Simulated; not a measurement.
# Zero-point energy, heat capacity and entropy of indium at 50 K from a 2×2×2 phonon mesh

## Problem

Indium is used in cryogenic seals and thermal contacts, where its heat capacity and entropy well below room temperature matter. Its crystal is body-centred tetragonal, with one atom in the primitive cell. A phonon calculation in a small supercell of eight atoms gives exact harmonic frequencies at only a few wave vectors. Are these enough for the thermodynamic functions at 50 K?

| quantity | symbol | value | unit | origin |
| --- | --- | --- | --- | --- |
| temperature | $T$ | 50 | K | chosen condition |
| atoms in the cell | $n$ | 1 | – | from the cell |

Constants: 0.12398 meV per cm⁻¹; $R$ = 8.3145 J/(mol K).

The frequencies are computed with the PBE functional. Starting structures of one or more of the runs came from the Crystallography Open Database.

Computed frequencies (cm⁻¹) at the irreducible points of the 2×2×2 mesh; q in units of the reciprocal lattice vectors; no macroscopic field at q = 0, where the three acoustic modes are set to zero (computed: unnamed code, DFT PBE, scalar-relativistic, plane waves, PAW; PAW set soft_1):

| q | points in the star | mode 1 | mode 2 | mode 3 |
| --- | --- | --- | --- | --- |
| (0, 0, 0) | 1 | 0 | 0 | 0 |
| (0, 0, 0.5) | 2 | 43.26 | 72.08 | 104.4 |
| (0, 0.5, 0) | 4 | 22.40 | 34.83 | 106.8 |
| (0.5, 0.5, 0.5) | 1 | 45.01 | 45.01 | 97.13 |

The runs behind the computed values (settings):

| task | program | k mesh | q mesh or supercell | cutoff | occupations | volume an atom (Å³) | gap on the mesh (eV) |
| --- | --- | --- | --- | --- | --- | --- | --- |
| phonons by linear response | unnamed code | 24×24×24 | 6×6×6 | 420 eV | methfessel-paxton 0.2 eV | 27.543 | none |

1. Derive the mode sums for the zero-point energy, the heat capacity and the entropy, and show which wave vectors the eight-cell supercell contains.
2. Find the zero-point energy per atom.
3. Find the heat capacity, first without and then with the three modes of zero frequency.
4. Find the entropy, and decide what to do with these three modes.
5. Compare with a dense sampling of the same phonons and trace the differences.

## From one oscillator to the crystal

In the harmonic approximation each mode is an independent oscillator with levels $\hbar\omega(m+\tfrac12)$. With $x=\hbar\omega/k_BT$, its partition function is a geometric series:

$$\sum_{m=0}^{\infty}e^{-x(m+1/2)}=\frac{e^{-x/2}}{1-e^{-x}} .$$

The free energy is therefore

$$F=\tfrac12\hbar\omega+k_BT\ln(1-e^{-x}).$$

The first term is the zero-point energy. Since $dx/dT=-x/T$ at fixed $\omega$, the entropy $-\partial F/\partial T$ of the mode is $k_Bs(x)$, with

$$s(x)=\frac{x}{e^x-1}-\ln(1-e^{-x}).$$

The heat capacity $T\,\partial S/\partial T$ of the mode is $k_Bc(x)$, with

$$c(x)=-x\frac{ds}{dx}=\frac{x^2e^x}{(e^x-1)^2}.$$

For the crystal, these functions are summed over the branches and averaged over the Brillouin zone. The mesh replaces the average by a finite sum:

$$\frac{1}{\Omega_{BZ}}\int f(\mathbf q)\,d^3q\;\approx\;\frac18\sum_j w_jf(\mathbf q_j).$$

Here $w_j$ is the number of points in a star, the set of points related by symmetry.

A wave fits a supercell with edges $2\mathbf a_i$ if $e^{2i\mathbf q\cdot\mathbf a_i}=1$. Each component of $\mathbf q$ is then 0 or ½ in units of the reciprocal lattice vectors. This gives eight points, in stars of 1, 2, 4 and 1, and $24$ modes, of which three have zero frequency.

## Sums at the mesh points

For a wavenumber $\tilde\nu$ in cm⁻¹ and $T$ in kelvin, $x=1.4388\,\tilde\nu/T$. The softest mode, at 22.40 cm⁻¹, has $x\approx0.64$, $c\approx0.97$ and $s\approx1.5$. Treating every non-zero mode in this way gives the sums below.

Sums over the modes of non-zero frequency at each point, with x = 1.4388 ν̃/T (arithmetic):

| points in the star | Σ ν̃ (cm⁻¹) | Σ C/k_B | Σ S/k_B |
| --- | --- | --- | --- |
| 1 | 0 | 0 | 0 |
| 2 | 219.7 | 2.083 | 1.483 |
| 4 | 164.1 | 2.367 | 2.691 |
| 1 | 187.1 | 2.284 | 1.862 |

Adding the rounded frequencies of the four-point star gives one unit less in the last digit than the printed 164.1 cm⁻¹. This changes the zero-point energy by only a few thousandths of a meV.

## Zero-point energy

With $hc$ as the conversion from wavenumber to energy,

$$Z=\frac{hc}{2}\,\frac{\sum_jw_j\sum_\nu\tilde\nu_{j\nu}}{8n}$$

$$Z=\frac{0.12398}{2}\times\frac{2\times219.7+4\times164.1+187.1}{8\times1}\ \text{meV}=9.941\ \text{meV}.$$

The zone centre adds nothing, although it carries one eighth of the weight.

## Heat capacity

Without the three modes of zero frequency,

$$C'=8.3145\times\frac{2\times2.083+4\times2.367+2.284}{8\times1}=16.54\ \text{J/(mol K)}.$$

For small $x$, $e^x-1\to x$ and $c\to1$. The three modes stand for long acoustic waves, which are nearly classical here, so each is given $k_B$:

$$C_V=16.54+\frac{3\times8.3145}{8\times1}=19.66\ \text{J/(mol K)}.$$

## Entropy

For small $x$, $s\to1-\ln x$, which diverges at the zone centre. The divergence belongs to the single point, not to the region it represents. In a sphere where $x=x_0u$, with $u$ running from 0 to 1, the average is finite:

$$3\int_0^1u^2(1-\ln x_0-\ln u)\,du=\tfrac43-\ln x_0 .$$

The mesh contains no value for $x_0$. The three modes are therefore left out and the sum is scaled from 21 to 24 modes, which assigns them the mean entropy of the others:

$$S=8.3145\times\frac{2\times1.483+4\times2.691+1.862}{8\times1}\times\frac{24}{24-3}=18.52\ \text{J/(mol K)}.$$

## Comparison with dense sampling

The reference sums the same computed phonons over a dense mesh, interpolated from a 6×6×6 mesh that contains all eight points used here. The comparison therefore tests the sampling, not PBE or the harmonic approximation.

| quantity | this estimate | held against | unit | estimate less reference |
| --- | --- | --- | --- | --- |
| zero-point energy, against the sum over a dense mesh interpolated from the 6×6×6 mesh | 9.941 | 11.12 (a) | meV | −1.18 (−10.6 %) |
| heat capacity without the zero-frequency modes, against the sum over a dense mesh interpolated from the 6×6×6 mesh | 16.54 | 19.25 (a) | J/(mol K) | −2.71 (−14.1 %) |
| heat capacity with them, against the sum over a dense mesh interpolated from the 6×6×6 mesh | 19.66 | 19.25 (a) | J/(mol K) | +0.41 (+2.1 %) |
| entropy, against the sum over a dense mesh interpolated from the 6×6×6 mesh | 18.52 | 17.26 (a) | J/(mol K) | +1.3 (+7.3 %) |

(a) Full calculation: unnamed code, DFT PBE, scalar-relativistic, plane waves, PAW; PAW set soft_1.

**Zero-point energy.** The main cause of the low value is the zero assigned to the region round the zone centre. This region has one eighth of the zone's volume, hence half the radius of a sphere equal to the whole zone. A linear branch averages ¾ of its edge value in it, or 3/8 of its value extrapolated to the full radius. The non-zero modes average about 60 cm⁻¹. Taking this as the extrapolated value, or π/2 times it for a sine-shaped branch that flattens at the boundary, gives a mean of roughly 20 to 35 cm⁻¹. The missing energy is then about 0.5 to 0.8 meV. The sound speeds of the full calculation point to slightly more, roughly 0.9 meV, which still leaves part of the 1.18 meV to the boundary points.

**Entropy.** Missing long waves cannot explain an estimate that is too high. Their low frequencies give them more entropy than the mean assigned to them, so treating them properly would raise the result further. The excess must come from the zone-boundary points. The likely source is the four-point star, whose modes at 22.40 and 34.83 cm⁻¹ represent half of the zone and whose star supplies about 70 % of the entropy sum. The full calculation shows that these two branches stiffen away from the star in most directions, though not towards the zone centre, so the mesh gives too much weight to their low frequencies.

**Heat capacity.** The classical term more than removes the deficit. It is an upper limit, since $c(x)<1$ for every wave of finite frequency, and so contributes to the remaining excess. The error stays small because $c(x)$ saturates at 1: a soft mode with a somewhat wrong frequency still contributes nearly $k_B$.

The eight points thus give a useful heat capacity at 50 K, provided the acoustic modes at the zone centre are counted. They give the entropy to within about 7 % and the zero-point energy only to about 11 %. Scaling the latter from 21 to 24 modes would bring it to about 2 % above the reference, but partly by cancellation: the long waves would be made too stiff while the soft boundary modes remain over-represented.

## What limits the accuracy

The limiting input is the choice of wave vectors. On an $N\times N\times N$ mesh the zone centre has weight $N^{-3}$, and the mean acoustic frequency in its region falls as $N^{-1}$. The zero-point energy lost there therefore falls as $N^{-4}$ once the branches are linear across the region.

For the entropy, the two soft frequencies of the four-point star matter most. Since $x\,ds/dx=-c$, raising both by a fraction $\delta$ changes $S$ by about $-9\delta$ J/(mol K). Representative values some 15 % higher would remove the excess, and more would be needed once the long waves were included properly. An error of 10 % in the two computed frequencies themselves would shift $S$ by about 5 %. Errors of this kind, from the functional or the harmonic approximation, also enter the dense sum and would show only in a comparison with experiment.

Wall times in the study that this comes from, which may hold more runs than are used here (PBE, In, 1 atom, cutoff 420 eV), all on 1 × NVIDIA GB200 (shared by up to 2 runs) with 16 threads of Arm Neoverse V2, shared host:

| run | k-mesh | q-mesh | dense mesh | runs | wall time |
| --- | --- | --- | --- | --- | --- |
| cell relaxation | 12×12×12 | – | – | 2 | 3.3 to 4.8 s each |
| DFPT phonons and electron-phonon coupling | 24×24×24 | 6×6×6 | 32×32×32 | 1 | 5.3 min |
